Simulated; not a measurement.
## Charge state +1 of B_i (6-fold void) in BP (F-43m)

Wanted: the geometry of B_i (6-fold void) at charge +1 in BP (F-43m), and the states that it brings. We take a cell of 54 host atoms with 1 B put in.

Calculated with an electronic-structure code; plane-wave PAW DFT, r2SCAN; relaxation and single points of a defect supercell at fixed charge in a uniform background.

### 1. Set-up

The cell holds 55 atoms: 28 B and 27 P. Cell: a = 9.623 Å, b = 9.623 Å, c = 9.623 Å, α = 60.0°, β = 60.0°, γ = 60.0°. It derives from BP (space group F-43m). Nearest the centre at fractional (0.792, 0.125, 0.292): B55 at 0.00 Å, P38 at 1.88 Å, B3 at 1.88 Å, B45 at 1.88 Å, P50 at 1.88 Å, P20 at 1.88 Å, B39 at 1.88 Å, P52 at 2.95 Å. The cell carries charge +1.

As a file:

```xyz
55
Lattice="0.0000 6.8048 6.8048 6.8048 0.0000 6.8048 6.8048 6.8048 0.0000" Properties=species:S:1:pos:R:3 pbc="T T T"
B     0.0000    0.0000    0.0000
P     3.4024    3.4024    3.4024
B     2.2683    2.2683    0.0000
P     5.6707    5.6707    3.4024
B     4.5365    4.5365    0.0000
P     7.9389    7.9389    3.4024
B     2.2683    0.0000    2.2683
P     5.6707    3.4024    5.6707
B     4.5365    2.2683    2.2683
P     7.9389    5.6707    5.6707
B     6.8048    4.5365    2.2683
P    10.2072    7.9389    5.6707
B     4.5365    0.0000    4.5365
P     7.9389    3.4024    7.9389
B     6.8048    2.2683    4.5365
P    10.2072    5.6707    7.9389
B     9.0731    4.5365    4.5365
P    12.4755    7.9389    7.9389
B     0.0000    2.2683    2.2683
P     3.4024    5.6707    5.6707
B     2.2683    4.5365    2.2683
P     5.6707    7.9389    5.6707
B     4.5365    6.8048    2.2683
P     7.9389   10.2072    5.6707
B     2.2683    2.2683    4.5365
P     5.6707    5.6707    7.9389
B     4.5365    4.5365    4.5365
P     7.9389    7.9389    7.9389
B     6.8048    6.8048    4.5365
P    10.2072   10.2072    7.9389
B     4.5365    2.2683    6.8048
P     7.9389    5.6707   10.2072
B     6.8048    4.5365    6.8048
P    10.2072    7.9389   10.2072
B     9.0731    6.8048    6.8048
P    12.4755   10.2072   10.2072
B     0.0000    4.5365    4.5365
P     3.4024    7.9389    7.9389
B     2.2683    6.8048    4.5365
P     5.6707   10.2072    7.9389
B     4.5365    9.0731    4.5365
P     7.9389   12.4755    7.9389
B     2.2683    4.5365    6.8048
P     5.6707    7.9389   10.2072
B     4.5365    6.8048    6.8048
P     7.9389   10.2072   10.2072
B     6.8048    9.0731    6.8048
P    10.2072   12.4755   10.2072
B     4.5365    4.5365    9.0731
P     7.9389    7.9389   12.4755
B     6.8048    6.8048    9.0731
P    10.2072   10.2072   12.4755
B     9.0731    9.0731    9.0731
P    12.4755   12.4755   12.4755
B     2.8353    7.3719    6.2377
```

The host's dielectric constants go in as inputs: 9.31 for the electrons alone, 9.42 with the ions, computed on the host (DFPT, PBEsol, on the r2SCAN cell), and a cell off the functional's own equilibrium shifts the ionic part.

The cell's shortest repeat is 9.6 Å.

### 2. Relaxation, r2SCAN

Random displacements of about 0.05 Å break the site symmetry at the start, so that the relaxation can reach a distorted minimum if there is one. Forces are taken on a 2×2×2 shifted mesh. The cell holds 1 electron fewer than the neutral one, with a uniform background that keeps it neutral on the whole.

Contents of qp1.relax/input.yaml:

```yaml
crystal:
  lattice:
    - [0.0, 2.26826757, 2.26826757]
    - [2.26826757, 0.0, 2.26826757]
    - [2.26826757, 2.26826757, 0.0]
  atoms:
    - { symbol: B, position: [0.0, 0.0, 0.0] }
    - { symbol: P, position: [0.75, 0.75, 0.75] }
  supercell: [3, 3, 3]
  defects:
    - { interstitial: { symbol: B, position: [0.791667, 0.125, 0.291667] } }
total_charge: 1
basis:
  ecutwfc: 500
  xc_grid: 2
hamiltonian:
  xc: r2scan
kpoints:
  mp_grid: { grid: [2, 2, 2], shift: [0.5, 0.5, 0.5] }
scf:
  occupations: { method: fixed }
  max_iter: 100
output:
  forces: true
  charged_corrections: { epsilon: 9.31, static_epsilon: 9.42 }
relax:
  f_tol: 0.02
  max_steps: 80
  random_displacement: { amplitude: 0.05, seed: 1397 }
checkpoint:
  write: "../qp1.relax.run"
  compress: false
  write_wavefunctions: true
  write_every: 100000
```

Command:

```
$ dft run input.yaml --threads 4 --pin off --max-ram 7536MiB --backend cpu --events-out ev --progress --plain --runs-dir out
```

Numbers of over 12 decimals in the logs are rounded to 6 here.

The program printed:

```text
[... repeated set-up lines and file paths are left out, and long positions are rounded to six places ...]
Engine: dft, aarch64-unknown-linux-gnu
Pseudopotentials: kind: paw
Pseudopotential: B, paw, valence charge 3, recommended cutoff 500 eV (meta_gga), B.paw
Pseudopotential: P, paw, valence charge 5, recommended cutoff 500 eV (meta_gga), P.paw
Functional definition: r2SCAN
  parameter k0 = 0.174
  parameter k1 = 0.065
  parameter a1 = 4.9479
  exchange = r2scan_x(k0 = k0, k1 = k1, a1 = a1)
  correlation = r2scan_c
Crystal: 55 atoms, lattice volume = 630.197 Å³
Basis set: ecut = 500 eV, 16049 PW (Γ), exchange–correlation on 144×144×144 points (8 copies of the dense FFT grid, shifted against one another)
Bands: 164, of which v1, the nominal top of the filled ones, is band 109 counted from 1 (108 counted from 0)
Symmetry: 1 space group operations
k-points: 4 of 8 (time reversal used)
Non-local potential: B, projectors of the file, l = 0: 2, l = 1: 2, l = 2: 1
Non-local potential: P, projectors of the file, l = 0: 2, l = 1: 2, l = 2: 2
PAW form: soft (Blöchl's): semilocal exchange-correlation on the pseudo side does not see the compensation charge
PAW frozen core: B, regenerated for the run's functional (the file was generated under x = pbe(κ = 0.804, μ = 0.219515), c = pbe(β = 0.066725))
PAW frozen core: P, regenerated for the run's functional (the file was generated under x = pbe(κ = 0.804, μ = 0.219515), c = pbe(β = 0.066725))
PAW one-centre angular grid: B, 302 points (default); XC on 160 Gauss nodes
PAW one-centre angular grid: P, 302 points (default); XC on 160 Gauss nodes
Initial density: superposition of atomic densities (neutral atoms scaled as one to the charged cell's electrons: chi_scale 0, normalization atom), corrected by the library's trained network
Initial wavefunctions: pseudopotential atomic-orbital guess
Functional: x = r2scan, c = r2scan; τ floored in thin density (d = 2e-4 eV/Å³)
SCF iter   1: F=—  HF=-24908.142062 eV  |F-HF|=—  |Δ(HF+E_count)|=         —  Δρ=7.87e-3  dr2=5.07e-1  dr2_τ=3.71e0  ethr=1.77e-3  ⟨swp⟩=6.0  Hψ=2327  notcnv=0  defer=212
preconditioner: auto → Resta (q_TF=auto, 2.286 Å⁻¹)  ε∞=4.6  [insulator: Δε(μ)=0.459 eV  Ē_g=11.479 eV  n_scr=136 (ndim 8)  ℏωp=21.8 eV  f_vac=0.000  ε∞_Penn≈4.6]
SCF iter   2: F=—  HF=-24909.031968 eV  |F-HF|=—  |Δ(HF+E_count)|=   8.90e-1  Δρ=4.81e-3  dr2=1.22e-1  dr2_τ=1.52e-3  ethr=2.32e-4  ⟨swp⟩=3.0  Hψ=1141  notcnv=0  defer=212
SCF iter   3: F=—  HF=-24909.017761 eV  |F-HF|=—  |Δ(HF+E_count)|=   1.42e-2  Δρ=6.70e-4  dr2=2.99e-3  dr2_τ=5.37e-4  ethr=5.58e-5  ⟨swp⟩=3.0  Hψ=911  notcnv=0  defer=212
SCF iter   4: F=—  HF=-24909.017655 eV  |F-HF|=—  |Δ(HF+E_count)|=   1.06e-4  Δρ=1.86e-4  dr2=1.91e-4  dr2_τ=2.07e-5  ethr=1.37e-6  ⟨swp⟩=3.0  Hψ=1267  notcnv=0  defer=212
SCF iter   5: F=—  HF=-24909.017720 eV  |F-HF|=—  |Δ(HF+E_count)|=   6.43e-5  Δρ=4.65e-5  dr2=2.51e-5  dr2_τ=1.05e-6  ethr=8.77e-8  ⟨swp⟩=2.0  Hψ=892  notcnv=0  defer=212
SCF iter   6: F=-24909.017721 eV  HF=-24909.017723 eV  |F-HF|=1.50e-6  |Δ(HF+E_count)|=   3.05e-6  Δρ=1.55e-5  dr2=2.85e-6  dr2_τ=1.75e-7  ethr=4.59e-9  ⟨swp⟩=6.0  Hψ=1894  notcnv=0
SCF 1 converged in 6 iterations: F = -24909.017721 eV  dr2 = 2.85e-6
  greatest PAW one-centre occupation: 0.776 electrons in one spin orbital (limit 2), on the P atom at site 41 (counted from 0), in its partial waves of l = 0
relax step   1: F+E_penalty+E_count = -24909.01772120 eV  Δ(F+E_penalty+E_count) = +0.000e0 eV  max|allowed force component| = 2.567e0 eV/Å  Δτ_max = 0.0000 Å  (6 SCF iters, dr2 threshold 1.00e-5 eV, accepted)
[... the SCF cycles and remarks between the steps are left out from here to the last step ...]
relax step   2: F+E_penalty+E_count = -24910.58062024 eV  Δ(F+E_penalty+E_count) = -1.563e0 eV  max|allowed force component| = 1.252e0 eV/Å  Δτ_max = 0.0933 Å  (5 SCF iters, dr2 threshold 1.00e-4 eV, accepted)
relax step   3: F+E_penalty+E_count = -24910.93659384 eV  Δ(F+E_penalty+E_count) = -3.560e-1 eV  max|allowed force component| = 5.656e-1 eV/Å  Δτ_max = 0.2000 Å  (5 SCF iters, dr2 threshold 9.80e-5 eV, accepted)
relax step   4: F+E_penalty+E_count = -24911.00367505 eV  Δ(F+E_penalty+E_count) = -6.708e-2 eV  max|allowed force component| = 1.339e-1 eV/Å  Δτ_max = 0.1018 Å  (5 SCF iters, dr2 threshold 6.52e-5 eV, accepted)
relax step   5: F+E_penalty+E_count = -24911.00882505 eV  Δ(F+E_penalty+E_count) = -5.150e-3 eV  max|allowed force component| = 1.206e-2 eV/Å  Δτ_max = 0.0215 Å  (5 SCF iters, dr2 threshold 1.12e-6 eV, accepted)
iter 1 solved again at ethr=3.00e-11 eV; its pass at ethr=3.10e-3 eV (dr2=6.53e-8 eV) is discarded
SCF iter   1: F=—  HF=-24911.008825 eV  |F-HF|=—  |Δ(HF+E_count)|=         —  Δρ=2.96e-6  dr2=6.52e-8  dr2_τ=4.48e-9  ethr=3.00e-11  ⟨swp⟩=1.0  Hψ=1544  notcnv=0  defer=211
SCF iter   2: F=-24911.008825 eV  HF=-24911.008825 eV  |F-HF|=7.48e-9  |Δ(HF+E_count)|=   8.49e-9  Δρ=1.70e-6  dr2=1.47e-8  dr2_τ=3.38e-10  ethr=2.99e-11  ⟨swp⟩=4.0  Hψ=1561  notcnv=0
SCF 6 converged in 2 iterations: F = -24911.008825 eV  dr2 = 1.47e-8
relax step   6: F+E_penalty+E_count = -24911.00882507 eV  Δ(F+E_penalty+E_count) = -2.326e-8 eV  max|allowed force component| = 1.209e-2 eV/Å  Δτ_max = 0.0000 Å  (2 SCF iters, accepted)
NSCF: frozen V_eff on 4 k-points
the band table was solved once a step of the walk had ended and its energy, with any forces and stress, was formed, with the checks that follow a solve (3855 applications of the Hamiltonian). They found nothing against the state; [...]
iter 1 solved again at ethr=6.73e-12 eV; its pass at ethr=3.10e-3 eV (dr2=1.47e-8 eV) is discarded
SCF iter   1: F=—  HF=-24911.008825 eV  |F-HF|=—  |Δ(HF+E_count)|=         —  Δρ=1.70e-6  dr2=1.47e-8  dr2_τ=3.39e-10  ethr=6.73e-12  ⟨swp⟩=1.0  Hψ=1828  notcnv=0
SCF iter   2: F=-24911.008825 eV  HF=-24911.008825 eV  |F-HF|=3.70e-9  |Δ(HF+E_count)|=   5.84e-9  Δρ=1.06e-6  dr2=5.44e-9  dr2_τ=1.03e-10  ethr=6.73e-12  ⟨swp⟩=3.0  Hψ=1122  notcnv=0
SCF 7 converged in 2 iterations: F = -24911.008825 eV  dr2 = 5.44e-9
NSCF: frozen V_eff on 4 k-points
the band table was solved once a step of the walk had ended and its energy, with any forces and stress, was formed, with the checks that follow a solve (2392 applications of the Hamiltonian). They found nothing against the state; [...]
SCF converged after 2 iterations
Free energy (F): -24911.008825 eV
Harris-Foulkes:  -24911.008825 eV  (|F-HF|=3.70e-9)
Internal energy: -24911.008825 eV  (E = F + TS)
E sigma→0 (E₀):  -24911.008825 eV
Fermi energy:    9.909429 eV
--- Per-component energies (eV) ---
  E_band       = 540.865234
  E_kinetic    = 3321.410398
  E_local      = -1827.508497  (includes V_loc(G=0)·N_el)
  E_nonlocal   = 1199.282353
  E_hartree    = 475.508889
  E_xc         = -2482.411150
  E_vxc        = -2949.313421  (∫ρ·V_xc dr)
  E_paw        = -17786.674790  (= ΣΔE_a)
  E_vpaw       = -288.891420  (= ΣTr[D̂ρ^β])
  E_aug_tail   = -0.000028  (compensation charges beyond the density's cutoff)
  E_vtau       = 134.868026  (kinetic-family band-sum trace: ∫τ·v_τ [+ j·A + Jᵃ·Aᵃ] dr)
  E_ewald      = -7807.646883
  E_core_change = -2.969116  (= ΣΔE_core)
  E_smearing   = -0.000000  (= −TS)
  E_closure    = 0.000000  (closes the sum)
  E_deformation_potential = 16.473485  (in the stress; not in F)
  Σ components = -24911.008825   (vs F -24911.008825, Δ=0.00e0)
--- Forces (eV/Å), atoms counted from 1 ---
  atom   1  B     -0.00218734    -0.00183467     0.00932201
  atom   2  P      0.00988862    -0.00474973     0.00312930
  atom   3  B     -0.00029427     0.00802403    -0.01205824
  [... 16 atoms left out ...]
  atom  20  P      0.01195531     0.00788513     0.00191592
  [... 1 atom left out ...]
  atom  22  P      0.00799707    -0.00147198    -0.00668856
  [... 15 atoms left out ...]
  atom  38  P     -0.00162793    -0.00283830     0.00935743
  atom  39  B      0.00404391     0.00500237     0.00610024
  [... 1 atom left out ...]
  atom  41  B     -0.00111233     0.00231748     0.00068400
  [... 3 atoms left out ...]
  atom  45  B      0.00102468    -0.00309709    -0.00730715
  [... 4 atoms left out ...]
  atom  50  P     -0.00190187     0.00165576    -0.00352809
  [... 1 atom left out ...]
  atom  52  P     -0.00049437     0.01029805    -0.00306091
  [... 2 atoms left out ...]
  atom  55  B     -0.00796969    -0.00970962     0.01118087
  max |Σ_I F_I| component: 2.05e-3 eV/Å
--- Charged-cell corrections in eV (Makov–Payne, q = +1.000 e, ε = 9.420) ---
  F (periodic)     = -24911.008825  (uncorrected; the corrections below are reported, never added to it)
  E_corr1          = +0.257485  (monopole, q²α_M/2εL)
  F Makov-Payne    = -24910.751340  (F + E_corr1; no measured alignment; for a localised charge, not one spread in a band: unchecked)
  no potential alignment in this run, which stands beside a crystal: run the host's input off dft write-host-input, and read the two finished runs by dft place-levels (neither reads a slab, a wire or a sheet, whose cell leaves a vacuum)
--- Band table (eV) ---
  k-point 0: bands = ["-7.1832", "-6.1636", "-5.5574", "-5.2803", [... 156 left out ...] "15.6388", "15.7720", "16.3728", "16.5347"]
  k-point 1: bands = ["-7.0386", "-6.2219", "-5.9123", "-5.5349", [... 156 left out ...] "15.7569", "15.8216", "15.8921", "15.9376"]
  [... further k-points left out ...]
--- Relaxed structure (6 steps of the walk, 6 accepted, 0 SCFs on fresh bases) ---
  F+E_penalty+E_count = -24911.00882507 eV   max|allowed force component| = 1.209e-2 eV/Å
  atoms:
    - { symbol: B, position: [0.003697, -0.000136, -0.007369] }
    - { symbol: P, position: [0.250726, 0.248515, 0.250164] }
    - { symbol: B, position: [-0.006308, -0.002748, 0.343745] }
    [... 16 atoms left out ...]
    - { symbol: P, position: [0.584408, 0.254732, 0.237576] }
    [... 1 atom left out ...]
    - { symbol: P, position: [0.581115, 0.247198, 0.590412] }
    [... 15 atoms left out ...]
    - { symbol: P, position: [0.923133, 0.255019, 0.237563] }
    - { symbol: B, position: [0.665283, -0.002767, 0.343695] }
    [... 1 atom left out ...]
    - { symbol: B, position: [0.665149, -0.002882, 0.672592] }
    [... 3 atoms left out ...]
    - { symbol: B, position: [0.665293, 0.325492, 0.343856] }
    [... 4 atoms left out ...]
    - { symbol: P, position: [0.922837, 0.916391, 0.237656] }
    [... 1 atom left out ...]
    - { symbol: P, position: [0.915256, 0.913070, 0.590344] }
    [... 2 atoms left out ...]
    - { symbol: B, position: [0.790009, 0.122060, 0.298093] }
```

Run time: 2.6 min. Hardware: 4 threads of Arm Neoverse V1, shared host; peak memory 3 GiB.

Relaxation path:

```
step  energy less that of the first step (eV)  largest force component (eV/Å)
   1                                   0.0000                          2.5669
   2                                  -1.5629                          1.2525
   3                                  -1.9189                          0.5656
   4                                  -1.9860                          0.1339
   5                                  -1.9911                          0.0121
   6                                  -1.9911                          0.0121
```

The atoms that moved most (Å, from the sites as typed, ahead of the random displacement, the mean shift of all atoms taken out):

```
atom      dx      dy      dz  length
 P38  -0.047  -0.046   0.084   0.107
 P20  -0.048  -0.083   0.045   0.106
 P50  -0.082  -0.048   0.046   0.105
 B45   0.022   0.056  -0.057   0.083
  B3   0.056   0.022  -0.056   0.082
 B39   0.056   0.055  -0.022   0.082
  B7  -0.030  -0.031   0.048   0.064
 B43  -0.031  -0.047   0.031   0.064
```

The largest force component ends at 0.0121 eV/Å, within the tolerance of 0.02 eV/Å. The energy fell by 1.99 eV, counted from the randomly displaced start.

Neighbours of B55 at the end:

```
atom  distance (Å)
 B45         1.858
  B3         1.859
 B39         1.861
 P38         1.940
 P20         1.941
 P50         1.941
 B41         2.943
 P22         2.952
 P52         2.952
 P34         2.954
```

[end of part 1 of 2]

[Logs are printed without paths, hosts, clocks, repeated set-up lines and the standing remarks that a program may print on its own settings, such as how far it seeks lower states.]

[Hosts, paths, dates, database ids (printed as entryN), source tags and the programs' standing remarks are cut or masked in the printed files.]

[A defect's name tells the site on which it was built; relaxed atoms can leave that site.]

[For some hosts the program warned that the k-mesh of the response run may be too coarse for force constants and the static dielectric constant; such warnings are not shown here.]
